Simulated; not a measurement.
## How little is enough? Convergence of the optics of HfS2 (model structure)

Numerical settings are varied one series at a time, to find where the response of HfS2 (model structure) stops changing and what that costs.

Calculated with an electronic-structure code; DFT, PBE, plane-wave PAW, default files, scalar-relativistic, independent-particle optical response without local fields.

### 1. The structure

The cell holds 3 atoms: 1 Hf and 2 S. Cell: a = 3.549 Å, b = 3.549 Å, c = 29.615 Å, α = 90.0°, β = 90.0°, γ = 60.0°. All Ti replaced by Hf in a single layer of TiS2. Vacuum lies along c. The height across the vacuum is the one that the program set for its solve, not the one typed.

### 2. Relaxation

The structure was built or cut out here, so it is relaxed before any spectrum is computed.

input.yaml

```yaml
crystal:
  lattice:
    - [3.54945476, 0.0, 0.0]
    - [1.77486281, 3.07383979, 0.0]
    - [0.0, 0.0, 18.80506101]
  atoms:
    - { symbol: Hf, position: [0.0, 0.0, 0.50008804] }
    - { symbol: S, position: [0.33278501, 0.33278501, 0.57730387] }
    - { symbol: S, position: [0.66604039, 0.66604039, 0.42269613] }
  periodic: [true, true, false]
kpoints:
  mp_grid: { grid: [7, 7, 1] }
scf:
  occupations: { method: fermi_dirac, width: 0.05 }
hamiltonian:
  xc: pbe
  pseudopotentials: { kind: paw }
output:
  forces: true
  stress: true
relax:
  f_tol: 0.02
  max_steps: 50
  cell: {}
```

The run is started by

```
$ dft run input.yaml --threads 4 --pin off --max-ram 8192MiB --backend cpu --events-out ev --progress --plain --runs-dir out
```

Numbers of over 12 decimals in the logs are rounded to 6 here.

What it wrote:

```text
[...]
F+E_penalty+E_count = -17530.20165549 eV   max|allowed force component| = 7.472e-3 eV/Å   (the final SCF, on the basis selected at the relaxed cell)
  cell:  # Å, volume = 342.4025 Å³
    - [3.653832, -8.075589034909318e-5, 0]
    - [1.826986, 3.164272, 0]
    - [0, 0, 29.614816]
  atoms:
    - { symbol: Hf, position: [-0.000334022, -0.000334022, 0.317513] }
    - { symbol: S, position: [0.332912, 0.332912, 0.366288] }
    - { symbol: S, position: [0.666247, 0.666247, 0.268738] }
[key lines of the parts left out:]
SCF converged after 8 iterations
Free energy (F): -17530.201655 eV
Fermi energy:    -5.763269 eV
P = ½ c Tr σ = 0.0041 N/m
```

It took 12 s on 4 threads of Arm Neoverse V2, shared host; peak memory 0.6 GiB.

The relaxation ends with a largest force component of 0.0075 eV/Å.

### 3. Ground state and bands

First the ground state: is it a metal or has it a gap?

input.yaml

```yaml
crystal:
  lattice:
    - [3.6538324977, -8.07559e-05, 0.0]
    - [1.8269857265, 3.1642716512, 0.0]
    - [0.0, 0.0, 17.89]
  atoms:
    - { symbol: Hf, position: [-0.0003340223, -0.0003340223, 0.5000007244] }
    - { symbol: S, position: [0.3329122991, 0.3329122991, 0.5807414776] }
    - { symbol: S, position: [0.6662471233, 0.6662471233, 0.4192585224] }
kpoints:
  mp_grid: { grid: [7, 7, 1] }
  band_path:
    path:
      - [0.0, 0.0, 0.0]
      - [0.0, -0.5, 0.0]
      - [0.33333333, -0.33333333, 0.0]
      - [0.0, 0.0, 0.0]
    npoints: 16
scf:
  occupations: { method: fermi_dirac, width: 0.05 }
  n_extra_bands: 7
hamiltonian:
  xc: pbe
  pseudopotentials: { kind: paw }
output:
  forces: true
  stress: true
  populations: true
  write_bands: true
```

What it wrote:

```text
[...]
Crystal: 3 atoms, lattice volume = 206.842 Å³
Basis set: ecut = 420 eV, 3935 PW (Γ), exchange–correlation on 50×50×240 points (8 copies of the dense FFT grid, shifted against one another)
Bands: 26, of which v1, the nominal top of the filled ones, is band 19 counted from 1 (18 counted from 0)
[...]
k-points: 16 of 49 (time reversal used)
[...]
SCF 1 converged in 8 iterations: F = -17530.201648 eV  dr2 = 8.16e-9
[...]
SCF converged after 8 iterations
Free energy (F): -17530.201648 eV
[...]
Fermi energy:    -0.799239 eV
[...]
```

Wall time 4 s (4 threads); peak memory 0.53 GiB; 15 s of CPU time.

There is a gap, 1.31 eV on the path, so no carriers' term is needed. The cell is left with forces up to 0.01 eV/Å after its relaxation.

### 4. Spectrum

The spectrum is a sum over vertical transitions between filled and empty bands at the fixed density, so many empty bands are needed.

input.yaml, the sections that differ from step 3:

```yaml
kpoints:
  mp_grid: { grid: [7, 7, 1] }
scf:
  occupations: { method: fixed }
output:
  optics:
    e_range: [0, 15]
    de: 0.05
    sigma: 0.15
    nscf_kmesh: { grid: [18, 18, 1] }
    bands: { spectra_wanted_up_to: 15 }
# crystal, hamiltonian: as in step 3
```

What it wrote:

```text
[...]
Crystal: 3 atoms, lattice volume = 206.842 Å³
Basis set: ecut = 420 eV, 3935 PW (Γ)
Bands: 23, of which v1, the nominal top of the filled ones, is band 19 counted from 1 (18 counted from 0)
[...]
k-points: 16 of 49 (time reversal used)
[...]
SCF 1 converged in 11 iterations: F = -17530.201673 eV  dr2 = 1.11e-12
[...]
SCF converged after 11 iterations
Free energy (F): -17530.201673 eV
[...]
Fermi energy:    -1.444542 eV
[...]
(head of the table of spectra)
# eps_inf(xx yy zz) = 4.151429 4.151430 2.825646
# eps_inf_bands = all
# eps_inf_summed_bands(xx yy zz) = 4.137189 4.137190 2.810894
# eps_inf_completed(xx yy zz) = 4.151429 4.151430 2.825646
# k_sum = mesh_cells
# eps2_relative_error = 0.0009
# eps_inf_relative_error = 0.0038
# f_sum_n_eff(xx yy zz) = 21.189594 21.189591 21.120988 of n_electrons = 38.000000
# f_sum_n_eff_momentum_only(xx yy zz) = 22.968097 22.968096 22.969411
# n_bands = 60
# n_bands_set_by = photon_energy
# valid_up_to_ev = 20.361130
# evaluated_top_ev = 84.600000
# all_electron_strengths = true
# band_completion = completed
# lanczos_steps = 7
# wanted_up_to_ev = 15.000000
# change_inside_cells = 0.0002 (estimated)
```

Wall time 67 s (4 threads); peak memory 1.8 GiB; 4.4 min of CPU time.

The absorbance of the free sheet, E ∥ x or y has structure finer than the step of the table below, so its rows give means over 0.25 eV, whole bins alone (the curve runs from 0 to 15 eV). Peaks (eV: height): 2.550: 19.0, 5.400: 17.0, 6.350: 17.3, 8.800: 11.4, 13.350: 8.99.

The absorbance of the free sheet, E ∥ x or y by photon energy; means over each step:

```csv
photon energy (eV),"absorbance of the free sheet, E ∥ x or y (%)"
1.50,0
1.75,0.0237
2.00,1.27
2.25,7.12
2.50,16.9
2.75,14.4
3.00,8.48
3.25,5.51
3.50,3.84
3.75,3.07
4.00,3.12
4.25,3.78
4.50,5.68
4.75,4.85
5.00,6.12
5.25,13.7
5.50,15.7
5.75,13.7
6.00,14.9
6.25,16.7
6.50,15.0
6.75,13.6
7.00,14.6
7.25,12.9
7.50,10.3
7.75,9.39
8.00,10.1
8.25,9.02
8.50,8.99
8.75,10.9
9.00,10.3
9.25,9.26
9.50,9.29
9.75,10.8
10.00,10.7
10.25,9.32
10.50,7.08
10.75,6.76
11.00,6.44
11.25,5.81
11.50,5.81
11.75,6.72
12.00,7.18
12.25,7.78
12.50,6.88
12.75,6.44
13.00,7.23
13.25,8.47
13.50,7.92
13.75,6.93
14.00,7.28
14.25,6.12
14.50,5.23
14.75,4.99
```

### 5. K-mesh of the sum at mesh points

A plain sum over mesh points converges slowly, because sharp features of the joint density of states are sampled at few places.

Changes to input.yaml since step 4:

```diff
@@ -21,3 +21,4 @@
     sigma: 0.15
-    nscf_kmesh: { grid: [18, 18, 1] }
+    nscf_kmesh: { grid: [7, 7, 1] }
+    kdotp_interpolation: "off"
     bands: { spectra_wanted_up_to: 15 }
```

The other runs of the series differ from it in this setting alone.

```csv
k-mesh of the sum at mesh points,static polarisability along x (Å),against the last (%),curve against the last (%),time,memory (GiB)
7×7×1,4.968,+10.73,33.7,9.3 s,0.59
9×9×1,4.656,+3.77,24.7,13 s,0.65
12×12×1,4.52,+0.74,18.9,20 s,0.85
17×17×1,4.488,+0.04,9.6,34 s,1.3
23×23×1,4.486,+0.00,4.9,59 s,2
31×31×1,4.486,+0.00,0.0,1.7 min,3.2
```

The curve's departure is the area between Im ε of a run and of the last, over the area under the last, as far as both reach. Times are for 4 threads of Arm Neoverse V2, shared host.

The absorbance of the free sheet has structure finer than the step of the table below, so its rows give means over 0.5 eV, whole bins alone (the curve runs from 0 to 15 eV). Peaks (eV: height): 7×7×1 2.50: 27.0, 5.70: 15.8, 6.30: 20.3, 7.00: 18.6, 7.90: 12.2, 8.55: 13.5, 9.75: 14.7; 17×17×1 2.80: 17.0, 3.45: 6.47, 5.35: 17.1, 6.30: 18.6, 8.90: 11.6, 9.85: 11.5, 13.35: 8.98; 31×31×1 2.55: 19.0, 5.40: 17.1, 6.35: 17.2, 8.80: 11.4, 13.35: 9.05.

The runs together. Table of absorbance of the free sheet by photon energy; means over each step:

```csv
photon energy (eV),7×7×1 (%),17×17×1 (%),31×31×1 (%)
1.0,0,0,0
1.5,0.00398,6.9e-4,3.1e-4
2.0,3.97,1.92,1.84
2.5,18.5,14.4,14.9
3.0,3.74,8.78,8.87
3.5,2.54,4.58,3.99
4.0,4.73,2.95,3.11
4.5,5.80,5.19,5.21
5.0,7.23,6.99,6.99
5.5,15.0,15.3,15.3
6.0,14.7,14.8,14.9
6.5,13.3,15.3,15.0
7.0,15.4,14.0,14.2
7.5,10.6,10.6,10.4
8.0,8.45,9.60,9.77
8.5,10.5,9.44,9.36
9.0,8.98,10.4,10.3
9.5,11.6,9.43,9.53
10.0,9.06,10.7,10.6
10.5,7.21,7.55,7.37
11.0,6.84,6.38,6.41
11.5,6.05,5.76,5.93
12.0,6.67,7.34,7.25
12.5,7.70,7.02,7.01
13.0,6.90,7.25,7.28
13.5,7.48,7.90,7.87
14.0,7.68,7.07,7.04
14.5,5.12,5.30,5.30
```

From 12×12×1 on, the result stays within 1 % of the last run, at 19 % of its time. The whole curve is within 5 % from 23×23×1 on.

### 6. K-mesh with k·p interpolation

Interpolation inside the mesh's cells should converge on much coarser meshes.

Changes to input.yaml since step 5:

```diff
@@ -21,4 +21,3 @@
     sigma: 0.15
-    nscf_kmesh: { grid: [7, 7, 1] }
-    kdotp_interpolation: "off"
+    nscf_kmesh: { grid: [8, 8, 1] }
     bands: { spectra_wanted_up_to: 15 }
```

The other runs of the series differ from it in this setting alone.

```csv
k-mesh with k·p interpolation,static polarisability along x (Å),against the last (%),main peak (eV),curve against the last (%),time,memory (GiB)
8×8×1,4.487,+0.00,2.57,0.1,26 s,1.1
10×10×1,4.487,+0.00,2.57,0.1,29 s,1.2
12×12×1,4.487,+0.00,2.57,0.1,39 s,1.2
18×18×1,4.487,-0.00,2.57,0.1,67 s,1.8
24×24×1,4.487,+0.00,2.57,0.0,91 s,2.7
```

Times are for 4 threads of Arm Neoverse V2, shared host.

The absorbance of the free sheet has structure finer than the step of the table below, so its rows give means over 0.25 eV, whole bins alone (the curve runs from 0 to 15 eV). Peaks (eV: height): 8×8×1 2.550: 19.0, 5.400: 17.0, 6.350: 17.3, 8.800: 11.4, 13.350: 8.99; 12×12×1 2.550: 19.0, 5.400: 17.0, 6.350: 17.3, 8.800: 11.4, 13.350: 8.99; 24×24×1 2.550: 18.9, 5.400: 17.0, 6.350: 17.3, 8.800: 11.4, 13.350: 8.98.

The runs together. Absorbance of the free sheet against photon energy; means over each step:

```csv
photon energy (eV),8×8×1 (%),12×12×1 (%),24×24×1 (%)
1.50,0,0,0
1.75,0.0237,0.0238,0.0235
2.00,1.27,1.27,1.27
2.25,7.12,7.13,7.12
2.50,16.9,16.9,16.9
2.75,14.4,14.4,14.4
3.00,8.48,8.48,8.48
3.25,5.52,5.51,5.54
3.50,3.85,3.84,3.85
3.75,3.07,3.06,3.08
4.00,3.12,3.11,3.12
4.25,3.78,3.78,3.78
4.50,5.68,5.68,5.68
4.75,4.85,4.85,4.86
5.00,6.12,6.12,6.12
5.25,13.7,13.7,13.7
5.50,15.7,15.7,15.7
5.75,13.7,13.7,13.7
6.00,14.9,14.9,14.9
6.25,16.7,16.7,16.7
6.50,15.0,15.0,15.0
6.75,13.6,13.6,13.6
7.00,14.6,14.6,14.6
7.25,12.9,12.9,12.9
7.50,10.3,10.3,10.3
7.75,9.38,9.39,9.38
8.00,10.1,10.1,10.2
8.25,9.02,9.02,9.03
8.50,8.99,8.99,8.99
8.75,10.9,10.9,10.9
9.00,10.3,10.3,10.3
9.25,9.26,9.26,9.26
9.50,9.29,9.29,9.30
9.75,10.8,10.8,10.8
10.00,10.7,10.7,10.7
10.25,9.32,9.32,9.32
10.50,7.08,7.08,7.08
10.75,6.76,6.76,6.76
11.00,6.44,6.44,6.44
11.25,5.81,5.81,5.81
11.50,5.81,5.81,5.81
11.75,6.71,6.72,6.71
12.00,7.18,7.18,7.18
12.25,7.78,7.78,7.78
12.50,6.88,6.88,6.88
12.75,6.44,6.44,6.45
13.00,7.22,7.22,7.23
13.25,8.47,8.47,8.47
13.50,7.92,7.92,7.91
13.75,6.93,6.93,6.94
14.00,7.28,7.29,7.28
14.25,6.13,6.12,6.13
14.50,5.23,5.23,5.23
14.75,4.99,4.99,4.98
```

Even the cheapest run, 8×8×1, lies within 1 % of the last. The whole curve is within 5 % from 8×8×1 on.

### 7. Number of bands

Each empty band adds transitions at higher energy and a little to the static response.

Changes to input.yaml since step 6:

```diff
@@ -21,3 +21,3 @@
     sigma: 0.15
-    nscf_kmesh: { grid: [8, 8, 1] }
-    bands: { spectra_wanted_up_to: 15 }
+    nscf_kmesh: { grid: [18, 18, 1] }
+    bands: { spectra_wanted_up_to: 6 }
```

The other runs of the series differ from it in this setting alone.

```csv
number of bands,polarisability from the summed bands alone (angstrom),against the last (%),main peak (eV),time,memory (GiB)
29 bands,4.283,-4.35,2.57,41 s,1.4
41 bands,4.442,-0.79,2.57,53 s,1.6
60 bands,4.466,-0.25,2.57,67 s,1.8
111 bands,4.474,-0.09,2.57,2.1 min,2.1
195 bands,4.478,+0.00,2.57,6.4 min,3.3
```

Times are for 4 threads of Arm Neoverse V2, shared host.

The absorbance of the free sheet has structure finer than the step of the table below, so its rows give means over 0.2 eV, whole bins alone (the curve runs from 0 to 6.55 eV). Peaks (eV: height): 29 bands 2.55: 19.0, 5.40: 17.0, 6.35: 17.3; 60 bands = 195 bands 2.55: 19.0, 5.40: 17.0, 6.35: 17.3.

The runs together. The absorbance of the free sheet by photon energy; means over each step:

```csv
photon energy (eV),29 bands (%),60 bands = 195 bands (%)
1.6,1.2e-4,1.2e-4
1.8,0.0464,0.0455
2.0,1.17,1.16
2.2,5.32,5.30
2.4,13.6,13.5
2.6,18.2,18.2
2.8,12.8,12.8
3.0,8.43,8.43
3.2,5.94,5.95
3.4,4.38,4.38
3.6,3.41,3.41
3.8,3.00,3.00
4.0,3.11,3.11
4.2,3.55,3.55
4.4,4.83,4.83
4.6,6.02,6.02
4.8,4.45,4.44
5.0,5.99,5.98
5.2,12.1,12.0
5.4,16.6,16.6
5.6,14.4,14.4
5.8,13.6,13.6
6.0,14.9,14.9
6.2,16.4,16.4
6.4,16.5,16.5
```

From 41 bands on, the result stays within 1 % of the last run, at 14 % of its time. With the program's estimate for the higher bands added, the runs give 4.486 to 4.488, so the estimate removes most of this error.

### 8. Basis size

The basis has to describe filled and empty states alike.

Changes to input.yaml since step 7:

```diff
@@ -16,2 +16,4 @@
   pseudopotentials: { kind: paw }
+basis:
+  ecutwfc: 230.0
 output:
@@ -22,2 +24,2 @@
     nscf_kmesh: { grid: [18, 18, 1] }
-    bands: { spectra_wanted_up_to: 6 }
+    bands: { spectra_wanted_up_to: 15 }
```

The other runs of the series differ from it in this setting alone.

```csv
basis size,static polarisability along x (Å),against the last (%),main peak (eV),curve against the last (%),time,memory (GiB)
230 eV,4.546,+1.36,2.56,2.8,37 s,1.2
290 eV,4.519,+0.75,2.57,1.1,49 s,1.4
360 eV,4.491,+0.13,2.57,0.2,59 s,1.6
420 eV,4.487,+0.03,2.57,0.1,67 s,1.8
520 eV,4.485,+0.00,2.57,0.1,96 s,2.3
670 eV,4.485,+0.00,2.57,0.0,2.3 min,3
```

Times are for 4 threads of Arm Neoverse V2, shared host.

From 290 eV on, the result stays within 1 % of the last run, at 35 % of its time. The whole curve is within 5 % from 230 eV on.

### 9. K-mesh of the static perturbation run

This series holds local fields and the functional's kernel, unlike the sums above. Perturbation theory needs no empty bands, but the field response converges with the mesh more slowly than the energy.

input.yaml

```yaml
crystal:
  lattice:
    - [3.6538324977, -8.07559e-05, 0.0]
    - [1.8269857265, 3.1642716512, 0.0]
    - [0.0, 0.0, 17.89]
  atoms:
    - { symbol: Hf, position: [-0.0003340223, -0.0003340223, 0.5000007244] }
    - { symbol: S, position: [0.3329122991, 0.3329122991, 0.5807414776] }
    - { symbol: S, position: [0.6662471233, 0.6662471233, 0.4192585224] }
  periodic: [true, true, false]
kpoints:
  mp_grid: { grid: [5, 5, 1] }
scf:
  occupations: { method: fixed }
hamiltonian:
  xc: pbe
  pseudopotentials: { kind: paw }
dielectric:
  field_mesh: kpoints
```

The other runs of the series differ from it in this setting alone.

```csv
k-mesh of the static perturbation run,static polarisability along x (Å),against the last (%),time,memory (GiB)
5×5×1,3.699,-10.85,17 s,0.86
6×6×1,3.868,-6.78,24 s,1
9×9×1,4.095,-1.32,49 s,1.5
12×12×1,4.15,+0.00,87 s,2.3
```

Times are for 4 threads of Arm Neoverse V2, shared host.

The last two runs still differ by 1.3 %, so the k-mesh of the static perturbation run isn't converged to 1 % within this series.

### 10. Results

```
k-mesh of the sum at mesh points      : 12×12×1 (4.520 Å, 20 s)
k-mesh with k·p interpolation         : 8×8×1 (4.487 Å, 26 s)
number of bands                       : 41 bands (4.442 angstrom, 53 s)
basis size                            : 290 eV (4.519 Å, 49 s)
k-mesh of the static perturbation run : not converged (4.150 Å, 87 s)
```

**Reading.** Settings that hold the static response within 1 %: k-mesh of the sum at mesh points: 12×12×1; number of bands (summed bands alone): 41 bands; basis size: 290 eV; k-mesh with k·p interpolation: 8×8×1. Not converged here: k-mesh of the static perturbation run. The static response is most sensitive to the k-mesh of the static perturbation run, where the cheapest run is off by 10.9 %. For the whole curve within 5 %: k-mesh of the sum at mesh points: 23×23×1; k-mesh with k·p interpolation: 8×8×1; basis size: 230 eV. Converging each setting alone doesn't prove that they hold together. Convergence concerns the numerics only. In the base spectrum excitons and phonon-assisted transitions are missing, and so are local fields; PBE gaps are as a rule too small, which pulls the onset down and the polarisability up. In the base run ε includes the program's bounded estimate of what the bands above those summed add. Spin-orbit coupling is left out although heavy atoms are present. In the base run the cell is 17.9 Å high, and the in-plane polarisability is (ε − 1) times that height over 4π; a run in another cell uses its own height.

[Logs are printed without paths, hosts, clocks, repeated set-up lines and the standing remarks that a program may print on its own settings, such as how far it seeks lower states.]

[Hosts, paths, dates, database ids (printed as entryN), source tags and the programs' standing remarks are cut or masked in the printed files.]
